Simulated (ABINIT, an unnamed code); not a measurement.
**AgBr (Bromargyrite): G0W0 with ABINIT, start to end**

Wanted: ground state, empty states, screening and self-energy for AgBr (Bromargyrite).

Main program and level: ABINIT 10.8.3; PBE and many-body steps on it, plane waves.

This is a report of a sequence of runs, with most program output left out.

## (1) Set-up

The structure is cubic, space group Fm-3m (No. 225). The conventional cell has a = 5.774 Å, b = 5.774 Å, c = 5.774 Å, α = 90.00°, β = 90.00°, γ = 90.00°. Nearest to Ag lie 6 Br at 2.89 Å. Nearest to Br lie 6 Ag at 2.89 Å. Farther neighbours and most contacts between anions are not listed.

The cell and positions come from the Crystallography Open Database and are kept as given unless a step says otherwise.

## (2) Ground state

This step: ABINIT 10.8.3; DFT, PBE, plane waves, norm-conserving pseudopotentials.

The ground-state density comes first.

Contents of run.abi:

```
acell 3*1.0 Angstrom
rprim 
  0.000000000000 2.887250000000 2.887250000000
  2.887250000000 0.000000000000 2.887250000000
  2.887250000000 2.887250000000 0.000000000000
ntypat 2
znucl 47 35
natom 2
typat 1 2
xred 
  0.000000000000 0.000000000000 0.000000000000
  0.500000000000 0.500000000000 0.500000000000
pp_dirpath "pseudos"
pseudos "Ag.upf, Br.upf"
ecut 37
ngkpt 6 6 6
nshiftk 1
shiftk 0 0 0
kptopt 1
chksymbreak 0
nband 18
occopt 1
tolvrs 1e-10
nstep 60
prtwf 0
optforces 0
optstress 0
indata_prefix "in"
outdata_prefix "out"
tmpdata_prefix "tmp"
```

Run with:

```
> OMP_NUM_THREADS=1 mpirun -n 8 abinit run.abi > log
```

It took 6.8 s on 8 MPI ranks of Arm Neoverse V2, shared host; peak memory 0.61 GiB.

This step gave:

| Item | Value |
| --- | --- |
| total energy | -4647.0178 eV |
| gap | 0.6762 eV |
| k of the valence top | 0.5, 0, 0 |
| k of the conduction bottom | 0, 0, 0 |
| least direct gap | 2.544 eV |

The gap is indirect, with the least direct gap 1.87 eV higher.

## (3) Bands along the symmetry lines

The cheap functional maps the bands first; the places of the edges decide which points the dearer methods must see.

Contents of run.abi:

```
acell 3*1.0 Angstrom
rprim 
  0.000000000000 2.887250000000 2.887250000000
  2.887250000000 0.000000000000 2.887250000000
  2.887250000000 2.887250000000 0.000000000000
ntypat 2
znucl 47 35
natom 2
typat 1 2
xred 
  0.000000000000 0.000000000000 0.000000000000
  0.500000000000 0.500000000000 0.500000000000
pp_dirpath "pseudos"
pseudos "Ag.upf, Br.upf"
ecut 37
iscf -2
irdden 1
kptopt 0
nkpt 50
kpt 
  0.00000000 0.00000000 0.00000000
  0.06250000 0.00000000 0.06250000
  0.12500000 0.00000000 0.12500000
  0.18750000 0.00000000 0.18750000
  0.25000000 0.00000000 0.25000000
  0.31250000 0.00000000 0.31250000
  0.37500000 0.00000000 0.37500000
  0.43750000 0.00000000 0.43750000
  0.50000000 0.00000000 0.50000000
  0.51562500 0.03125000 0.51562500
  0.53125000 0.06250000 0.53125000
  0.54687500 0.09375000 0.54687500
  0.56250000 0.12500000 0.56250000
  0.57812500 0.15625000 0.57812500
  0.59375000 0.18750000 0.59375000
  0.60937500 0.21875000 0.60937500
  0.62500000 0.25000000 0.62500000
  0.37500000 0.37500000 0.75000000
  0.32812500 0.32812500 0.65625000
  0.28125000 0.28125000 0.56250000
  0.23437500 0.23437500 0.46875000
  0.18750000 0.18750000 0.37500000
  0.14062500 0.14062500 0.28125000
  0.09375000 0.09375000 0.18750000
  0.04687500 0.04687500 0.09375000
  0.00000000 0.00000000 0.00000000
  0.06250000 0.06250000 0.06250000
  0.12500000 0.12500000 0.12500000
  0.18750000 0.18750000 0.18750000
  0.25000000 0.25000000 0.25000000
  0.31250000 0.31250000 0.31250000
  0.37500000 0.37500000 0.37500000
  0.43750000 0.43750000 0.43750000
  0.50000000 0.50000000 0.50000000
  0.50000000 0.46875000 0.53125000
  0.50000000 0.43750000 0.56250000
  0.50000000 0.40625000 0.59375000
  0.50000000 0.37500000 0.62500000
  0.50000000 0.34375000 0.65625000
  0.50000000 0.31250000 0.68750000
  0.50000000 0.28125000 0.71875000
  0.50000000 0.25000000 0.75000000
  0.50000000 0.21875000 0.71875000
  0.50000000 0.18750000 0.68750000
  0.50000000 0.15625000 0.65625000
  0.50000000 0.12500000 0.62500000
  0.50000000 0.09375000 0.59375000
  0.50000000 0.06250000 0.56250000
  0.50000000 0.03125000 0.53125000
  0.50000000 0.00000000 0.50000000
istwfk *1
nband 20
nbdbuf 2
tolwfr 1e-08
nstep 40
prtwf 0
prtvol 0
indata_prefix "in"
outdata_prefix "out"
tmpdata_prefix "tmp"
```

It took 10 s on 8 MPI ranks; peak memory 0.54 GiB; 81 s of CPU time.

Numbers from this step:

```
gap                        : 0.6762 eV
k of the valence top       : 0.5, 0.5, 0.5
k of the conduction bottom : 0, 0, 0
least direct gap           : 2.544 eV
```

The gap is 0.676 eV, as in the run before at this level.

The electronic bands at the labelled points (eV, zero at the top of the highest filled band):

| point | band 10 | band 11 | band 12 | band 13 | band 14 | band 15 | band 16 | band 17 |
| --- | --- | --- | --- | --- | --- | --- | --- | --- |
| Γ | -2.72 | -1.87 | -1.87 | -1.87 | 0.68 | 9.93 | 9.93 | 9.93 |
| halfway | -2.64 | -1.81 | -1.81 | -1.60 | 3.25 | 6.69 | 7.86 | 9.48 |
| X | -2.57 | -2.33 | -2.33 | -2.24 | 1.64 | 7.09 | 9.00 | 10.97 |
| halfway | -2.34 | -2.28 | -2.08 | -1.93 | 2.05 | 7.09 | 8.75 | 10.34 |
| U | -2.38 | -2.16 | -1.97 | -1.17 | 2.98 | 6.84 | 8.21 | 9.15 |
| jump to K | -2.38 | -2.16 | -1.97 | -1.17 | 2.98 | 6.84 | 8.21 | 9.15 |
| halfway | -2.49 | -2.00 | -1.74 | -0.20 | 3.75 | 6.49 | 7.50 | 7.83 |
| Γ | -2.72 | -1.87 | -1.87 | -1.87 | 0.68 | 9.93 | 9.93 | 9.93 |
| halfway | -2.58 | -2.25 | -0.74 | -0.74 | 2.86 | 7.17 | 8.25 | 8.25 |
| L | -2.43 | -2.10 | 0.00 | 0.00 | 3.79 | 6.49 | 6.81 | 6.81 |
| halfway | -2.42 | -2.14 | -1.17 | -0.59 | 4.48 | 5.27 | 7.84 | 7.90 |
| W | -2.32 | -2.23 | -2.23 | -1.48 | 3.76 | 7.15 | 7.68 | 7.68 |
| halfway | -2.33 | -2.33 | -2.27 | -1.72 | 2.47 | 7.18 | 8.53 | 9.07 |
| X | -2.57 | -2.33 | -2.33 | -2.24 | 1.64 | 7.09 | 9.00 | 10.97 |

## (4) Empty states on the mesh, 4×4×4 mesh, 114 bands

The sums over transitions need many empty states on a uniform mesh; this step solves for them.

Contents of run.abi:

```
acell 3*1.0 Angstrom
rprim 
  0.000000000000 2.887250000000 2.887250000000
  2.887250000000 0.000000000000 2.887250000000
  2.887250000000 2.887250000000 0.000000000000
ntypat 2
znucl 47 35
natom 2
typat 1 2
xred 
  0.000000000000 0.000000000000 0.000000000000
  0.500000000000 0.500000000000 0.500000000000
pp_dirpath "pseudos"
pseudos "Ag.upf, Br.upf"
ecut 37
ngkpt 4 4 4
nshiftk 1
shiftk 0 0 0
kptopt 1
chksymbreak 0
irdden 1
istwfk *1
nband 114
prtvol 0
optdriver 6
gwr_task "HDIAGO"
paral_kgb 0
occopt 1
indata_prefix "in"
outdata_prefix "out"
tmpdata_prefix "tmp"
```

It took 50 s on 8 MPI ranks; peak memory 5.7 GiB.

This step gave:

| Item | Value |
| --- | --- |
| gap | 0.6764 eV |
| k of the valence top | 0.5, 0, 0 |
| k of the conduction bottom | 0, 0, 0 |
| least direct gap | 2.544 eV |
| k points computed | 8 |
| lowest point of the top converged band, above the valence top | 80.8682 eV |

On this mesh the gap is 0.676 eV.

## (5) Screening, 4×4×4 mesh, 106 bands, screening to 149.7 eV

The RPA dielectric matrix is built and inverted for each q.

This step: RPA screening on PBE, plane waves, norm-conserving pseudopotentials.

run.abi: that of step 4 with these lines changed.

```diff
@@ -20,10 +20,11 @@
 chksymbreak 0
-irdden 1
 istwfk *1
-nband 114
-prtvol 0
-optdriver 6
-gwr_task "HDIAGO"
-paral_kgb 0
 occopt 1
+irdwfk 1
+optdriver 3
+nband 106
+ecuteps 5.5
+inclvkb 2
+awtr 1
+symchi 1
 indata_prefix "in"
```

Elapsed: 21 s, on 8 MPI ranks; peak memory 1.4 GiB.

Numbers from this step:

```
ε∞ with local fields, on this mesh, along the program's q direction : 6.730
the same without local fields                                       : 7.269
plasma frequency                                                    : 27.29 eV
plane waves in the screening matrix                                 : 181
```

Local fields lower ε∞ by 7 %. On a Γ-centred mesh this coarse the value itself is usually too large, while a short band sum pulls it down.

## (6) Self-energy, 4×4×4 mesh, 106 bands, screening to 149.7 eV

The self-energy is evaluated for the states that the input lists, and the levels follow from it, in one-shot runs by the linearised quasiparticle equation.

This step: G0W0 on PBE, plane waves, norm-conserving pseudopotentials.

run.abi: that of step 5 with these lines changed.

```diff
@@ -23,8 +23,17 @@
 irdwfk 1
-optdriver 3
+optdriver 4
 nband 106
+gwcalctyp 0
+ecutsigx 37
+symsigma 1
+nkptgw 2
+kptgw 
+  0.5000000000 0.0000000000 0.0000000000
+  0.0000000000 0.0000000000 0.0000000000
+bdgw 
+  12 15
+  11 17
 ecuteps 5.5
-inclvkb 2
-awtr 1
-symchi 1
+irdscr 1
+ppmodel 1
 indata_prefix "in"
```

It took 5.4 s on 8 MPI ranks; peak memory 1.3 GiB; 40 s of CPU time.

Numbers from this step:

| Property | Result |
| --- | --- |
| G0W0 gap on the points computed | 1.602 eV |
| starting gap on the mesh | 0.6764 eV |
| k of the valence top | 0.5, 0, 0 |
| k of the conduction bottom | 0, 0, 0 |
| Z at the valence top | 0.798 |
| Z at the conduction bottom | 0.826 |
| least direct G0W0 gap on the computed points | 3.660 eV |

The gap on the mesh goes from 0.68 eV to 1.60 eV, a correction of +0.93 eV.

Limits: finite bands, cutoff and mesh; d shell near the gap, gap tends to lie low; no spin-orbit coupling; coarse k mesh. v1 is the top filled band, c1 the lowest empty one. Levels before and after the correction, in eV, zero at the valence-band top of each column:

|  | conduction bottom | valence top |
| --- | --- | --- |
| Kohn-Sham | 0.68 | 0.00 |
| G0W0 | 1.60 | 0.00 |

|  | level | energy (eV) |
| --- | --- | --- |
| Kohn-Sham | (0.5 0 0) v2-v1 | 0.000 |
| Kohn-Sham | (0.5 0 0) c1 | 3.789 |
| Kohn-Sham | (0.5 0 0) c2 | 6.489 |
| Kohn-Sham | Γ v3-v1 | -1.868 |
| Kohn-Sham | Γ c1 | 0.676 |
| Kohn-Sham | Γ c2-c4 | 9.932 |
| G0W0 | (0.5 0 0) v2-v1 | 0.000 |
| G0W0 | (0.5 0 0) c1 | 4.536 |
| G0W0 | (0.5 0 0) c2 | 7.927 |
| G0W0 | Γ v3-v1 | -2.058 |
| G0W0 | Γ c1 | 1.602 |
| G0W0 | Γ c2-c4 | 11.017 |

## (7) Where the time went

Times are wall times on 8 MPI ranks of Arm Neoverse V2, shared host, good to a factor of about two.

| step | time | share | memory (GiB) |
| --- | --- | --- | --- |
| ground state | 6.8 s | 7 % | 0.61 |
| bands along the symmetry lines | 10 s | 11 % | 0.54 |
| empty states on the mesh | 50 s | 53 % | 5.7 |
| screening | 21 s | 23 % | 1.4 |
| self-energy | 5.4 s | 6 % | 1.3 |

## (8) Summary of results

| Property | Result |
| --- | --- |
| PBE gap | 0.68 eV, indirect |
| G0W0 gap on the mesh | 1.60 eV |
| GW settings | 4×4×4 mesh, 106 bands, screening to 149.7 eV, Godby-Needs plasmon pole |
| known limits | not at the basis limit; d shell near the gap, gap tends to lie low; no spin-orbit coupling; coarse k mesh |

**Reading.** G0W0 moves the gap on the mesh from 0.68 eV to 1.60 eV (+0.93 eV), with Z of 0.80 and 0.83 at the edges. Local fields lower the RPA ε∞ on this mesh from 7.27 to 6.73; a Γ-centred mesh this coarse tends to raise both, most where the direct gap is narrow, while a short band sum lowers them. Only 2 of the mesh's irreducible points were corrected, so a valley elsewhere could overtake. The dearest step here is «empty states on the mesh». Bands and cutoff are finite, so the gap is not at the basis limit. The miss can reach some tenths of an eV and take either sign; the mesh is an error of its own. In the G0W0 run levels were corrected at 2 k points alone, so a gap called «on the mesh» is the least over those, and an edge elsewhere would be missed. The 4×4×4 mesh is coarse for this cell, which bears on the long-range parts of exchange and screening. A d shell, filled or nearly so, lies near the gap. One-shot GW converges very slowly in bands there, not always from below, and on a semilocal start the gap tends to come out low; starts rich in exact exchange can overshoot instead. The many-body steps are scalar-relativistic: spin-orbit coupling is not in them.

[Paths, hosts, dates, memory and timing lines, banners, echoed tables and standing remarks are left out of the program output.]

[Logs are printed without paths, hosts, clocks, repeated set-up lines and the standing remarks that a program may print on its own settings, such as how far it seeks lower states.]

[Runs of the session that timed out or met a known fault of the program may be left out.]

[Hosts, paths, dates, database ids (printed as entryN), source tags and the programs' standing remarks are cut or masked in the printed files.]

[G0W0 gaps are taken among the corrected bands and points alone; a level outside them can change the order at an edge.]

[Where the unnamed code stands beside ABINIT at settings called matched, ABINIT's density can come from a denser mesh and the files from another edition; pairs whose starting gaps differed by over 0.03 eV were left out, so agreement reads better than it is.]
